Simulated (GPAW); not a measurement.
# Quasiparticle renormalisation factor Z at the band edges of cubic BAs from a single-pole model of screening

## Problem

Cubic boron arsenide is a semiconductor with an indirect gap, of interest because it conducts heat exceptionally well. Its band gap is often computed with the GW method, in which the correction to a Kohn–Sham level is multiplied by the renormalisation factor

$$Z=\frac{1}{1-\Sigma'},\qquad \Sigma'=\left.\frac{\partial\Sigma}{\partial E}\right|_{\text{band edge}} .$$

An error in $Z$ therefore passes in proportion into the gap correction. $Z$ is also the share of a photoemission line that stays in its main peak; the rest goes into satellites and background. The task is to estimate $Z$ from the valence density and the electronic dielectric constant alone.

| quantity | symbol | value | unit | origin |
| --- | --- | --- | --- | --- |
| volume of the cell | $V$ | 27.25 | Å³ | from the cell |
| valence electrons in the cell: 1 B × 3 + 1 As × 5 | $N$ | 8 | – | counted from the periodic table |
| origin of the cell | $\text{cell}$ | measured (diffraction) | – | structure |
| k-point mesh of the calculation | $\mathbf{k}$ | 6×6×6 | – | setting of the run |
| electronic dielectric constant with local fields from a separate response run (12×12×12 mesh), mean | $\varepsilon_\infty$ | 9.394 | – | computed [1] |
| Kohn-Sham gap on the mesh | $E_g$ | 1.284 | eV | computed [2] |
| frequency treatment of the reference | $\omega$ | full frequency, Hilbert transform | – | setting of the run |

[1] Computed: GPAW 26.7.0, DFT, PBE, plane-wave PAW (GPAW data sets), scalar-relativistic, linear-response TDDFT, optical limit.

[2] Computed: GPAW 26.7.0, G0W0 on PBE, plane waves, PAW.

Constants: $\hbar^2/2m_0$ = 3.81 eV Å²; $e^2/4\pi\varepsilon_0$ = 14.4 eV Å; $a_B$ = 0.52918 Å.

The cell is a measured one. Starting structures of one or more of the runs were taken from the Crystallography Open Database. The dielectric constant is computed, and the filled 3d shell of arsenic is not counted in $N$.

(a) Replace the screened interaction by one pole at each wavenumber and derive $-\Sigma'$ as an integral over $q$.

(b) Find the plasma energy and the Thomas–Fermi wavenumber, and from them the static screening $\varepsilon(q)$.

(c) Evaluate the integral and $Z$.

(d) How far below a valence peak does the model place the long-wave plasmon satellite?

## From one pole to the slope of the self-energy

Exchange does not depend on energy, so the slope comes only from the correlation part, which contains $v(q)[\varepsilon^{-1}(q,\omega)-1]$. Treat the crystal as homogeneous and let one excitation carry all the response at each $q$:

$$\varepsilon^{-1}(q,\omega)-1=\frac{\omega_p^2}{\omega^2-\tilde\omega_q^2},\qquad \tilde\omega_q=\frac{\omega_p}{\sqrt{1-1/\varepsilon(q)}} .$$

The numerator gives the correct high-frequency limit, and the static limit fixes $\tilde\omega_q$. Convolution with the Green function gives poles of $\Sigma^c(E)$ at $E'-\hbar\tilde\omega_q$ for filled states $E'$ and at $E'+\hbar\tilde\omega_q$ for empty ones. Each has the weight $v(q)(1-1/\varepsilon)\hbar\tilde\omega_q/2$ times a squared matrix element. At a band edge both kinds give a negative slope, with the denominator $(\hbar\tilde\omega_q+|E'-E|)^2$.

The last approximation is closure: $|E'-E|$ is replaced by the free recoil energy $R_q=\hbar^2q^2/2m_0$, and the squared matrix elements then sum to one. With $v(q)=4\pi(e^2/4\pi\varepsilon_0)/q^2$, the angular integration leaves

$$-\Sigma'=\frac{2}{\pi}\,\frac{e^2}{4\pi\varepsilon_0}\int_0^\infty dq\;\frac{(1-1/\varepsilon)\,\hbar\tilde\omega_q}{2(\hbar\tilde\omega_q+R_q)^2} .$$

The integrand is an inverse energy, so the result has no unit. The gap does not appear, and the model gives one $Z$ for both edges.

## Density and static screening

The valence density is

$$n=\frac{N}{V}=\frac{8}{27.25\ \text{Å}^3}=0.2936\ \text{Å}^{-3}.$$

The plasma energy follows as

$$\hbar\omega_p=\sqrt{8\pi n\,\frac{e^2}{4\pi\varepsilon_0}\,\frac{\hbar^2}{2m_0}}=\sqrt{8\pi\times0.2936\times14.40\times3.81}\ \text{eV}=20.12\ \text{eV},$$

and the Thomas–Fermi wavenumber as

$$q_{TF}=\sqrt{\frac{4(3\pi^2n)^{1/3}}{\pi a_B}}=\sqrt{\frac{4\,(3\pi^2\times0.2936)^{1/3}}{\pi\times0.52918}}\ \text{Å}^{-1}=2.224\ \text{Å}^{-1}.$$

The static screening is interpolated between known limits:

$$\varepsilon(q)=1+\left[\frac{1}{\varepsilon_\infty-1}+\frac{q^2}{q_{TF}^2}+\left(\frac{R_q}{\hbar\omega_p}\right)^2\right]^{-1}.$$

The first term gives $\varepsilon_\infty$ at $q=0$, the second is metallic screening, and the third gives the response of free electrons at large $q$.

## The integral over wavenumber

The integral is evaluated by the midpoint rule, with nine intervals of width $0.5\ \text{Å}^{-1}$. At the first midpoint, $q=0.25\ \text{Å}^{-1}$, the recoil is $3.81\times0.25^2=0.238$ eV. The screening formula gives $1/\varepsilon=0.117$, and the pole lies at $20.12/\sqrt{1-0.117}=21.4$ eV. The integrand is then

$$\frac{(1-0.117)\times21.4}{2\,(21.4+0.238)^2}\ \text{eV}^{-1}=0.0202\ \text{eV}^{-1}.$$

The other rows follow in the same way.

model screening and integrand at the centres of intervals of 0.5 1/Å (from the model's formulas):

| q (1/Å) | 1/ε | ħω̃ (eV) | recoil (eV) | integrand (1/eV) |
| --- | --- | --- | --- | --- |
| 0.25 | 0.117 | 21.4 | 0.238 | 0.0202 |
| 0.75 | 0.196 | 22.4 | 2.14 | 0.0149 |
| 1.25 | 0.343 | 24.8 | 5.95 | 0.00861 |
| 1.75 | 0.518 | 29.0 | 11.7 | 0.00423 |
| 2.25 | 0.673 | 35.2 | 19.3 | 0.00194 |
| 2.75 | 0.787 | 43.6 | 28.8 | 8.86×10⁻⁴ |
| 3.25 | 0.862 | 54.2 | 40.2 | 4.19×10⁻⁴ |
| 3.75 | 0.910 | 67.1 | 53.6 | 2.07×10⁻⁴ |
| 4.25 | 0.939 | 81.5 | 68.8 | 1.10×10⁻⁴ |

The last column adds up to $0.0515\ \text{eV}^{-1}$. At large $q$ the pole energy tends to $R_q$ and the integrand to $(\hbar\omega_p)^2/8R_q^3$, which falls as $q^{-6}$; the part left out beyond the table is below one per cent. Hence

$$-\Sigma'=\frac{2\times14.40}{\pi}\times0.0515\times0.5=0.236,$$

$$Z=\frac{1}{1+0.236}=0.809 .$$

About four fifths of the spectral weight stays in the quasiparticle peak.

## The long-wave satellite

At $q\to0$ the pole lies at

$$\hbar\tilde\omega_0=\frac{\hbar\omega_p}{\sqrt{1-1/\varepsilon_\infty}}=\frac{20.12}{\sqrt{1-1/9.394}}\ \text{eV}=21.3\ \text{eV}.$$

This is the model's distance from a valence peak down to its plasmon satellite; it is not tested against a reference here.

| step | symbol | value | unit |
| --- | --- | --- | --- |
| valence-electron density | $n$ | 0.2936 | 1/Å³ |
| free-electron plasma energy | $\hbar\omega_p$ | 20.12 | eV |
| Thomas-Fermi wavenumber | $q_{TF}$ | 2.224 | 1/Å |
| sum of the integrand | $\sum f$ | 0.0515 | 1/eV |
| minus the slope | $-\Sigma'$ | 0.236 | – |
| renormalisation factor | $Z$ | 0.809 | – |
| energy of the plasmon satellite below a valence peak, long-wave limit | $\hbar\tilde\omega_0$ | 21.3 | eV |

## How far the agreement can be trusted

The reference is a G₀W₀ calculation on PBE with the full frequency dependence of the screening, not a measurement.

| quantity | model | reference value | unit | model less reference |
| --- | --- | --- | --- | --- |
| Z, against G₀W₀ at the valence-band top | 0.809 | 0.797 (a) | – | +0.012 (+1.5 %) |
| Z, against the conduction-band bottom | 0.809 | 0.804 (a) | – | +0.0050 (+0.6 %) |
| slope, against the mean of the two edges | 0.236 | 0.249 (a) | – | −0.013 (−5.2 %) |

(a) Full calculation, as in [2].

The estimate of $Z$ lies slightly above both computed values. The slope is the sharper test, and it is about 5 % too small.

The use of a single pole can explain the sign. Suppose the response at one $q$ is spread over several energies, with the static screening and the total strength kept. This fixes the weighted mean of $\omega^2$ at $\tilde\omega_q^2$, while the slope, with recoil neglected, follows the mean of $1/\omega$. That mean is never smaller than $1/\tilde\omega_q$, so one pole gives the least slope possible. For a relative spread $s$ the deficit is about $3s^2/2$. A spread of 0.3, conjectured here for interband excitations below a broad plasmon, would give more than ten per cent. The neglect of recoil is fair because the first three rows, where $R_q$ is well below the pole energy, supply over four fifths of the sum.

Closure can work the other way. The recoil energy is the mean of the signed difference $E'-E$; filled states below the edge enter it negatively, so the mean of $|E'-E|$ is larger than $R_q$. If it were half as large again at $q=1.25\ \text{Å}^{-1}$, the integrand there would fall by roughly 20 %. The spread of $|E'-E|$ about its mean offsets part of this. The small miss thus probably rests in part on cancelling errors, and the coarse $6\times6\times6$ mesh of the reference may contribute a comparable shift.

The dielectric constant matters little: a ten per cent change in $\varepsilon_\infty$ alters the small-$q$ integrand, which varies as $(1-1/\varepsilon)^{3/2}$, by less than 2 %. The estimate is therefore mainly a statement about the valence density, and would be much the same for another semiconductor of similar density. For BAs it supports $Z\approx0.8$, with a doubt of a few hundredths. It cannot resolve the difference between the two edges, and it would fail where localised d or f states or strong low-energy excitations shape the self-energy.

Measured cost of this study's runs, whether or not they are used above (GPAW, PBE, BAs, 2 atoms), on shared hosts:

| run | k-mesh | cutoff | bands | screening cutoff | frequencies | local-field cutoff | hardware | wall time |
| --- | --- | --- | --- | --- | --- | --- | --- | --- |
| SCF | 8×8×8 | 600 eV | – | – | – | – | 8 MPI ranks of AMD EPYC 9R45 (Zen 5) | 3.6 s |
| states at fixed density | 6×6×6 | 600 eV | 415 | – | – | – | 8 MPI ranks of AMD EPYC 9R45 (Zen 5) | 4.1 s |
| G0W0 | 6×6×6 | 600 eV | 188 | 210 eV | full frequency | – | 8 MPI ranks of AMD EPYC 9R45 (Zen 5) | 63 s |
| SCF | 8×8×8 | 500 eV | – | – | – | – | 1 thread of Arm Neoverse V1 | 5.3 s |
| states at fixed density | 12×12×12 | 500 eV | – | – | – | – | 1 thread of Arm Neoverse V1 | 24 s |
| dielectric function | 12×12×12 | 500 eV | – | – | – | 60 eV | 1 thread of Arm Neoverse V1 | 4.6 s |

Each time is that of one step. Some steps read the files of earlier runs, which need not all be listed here.
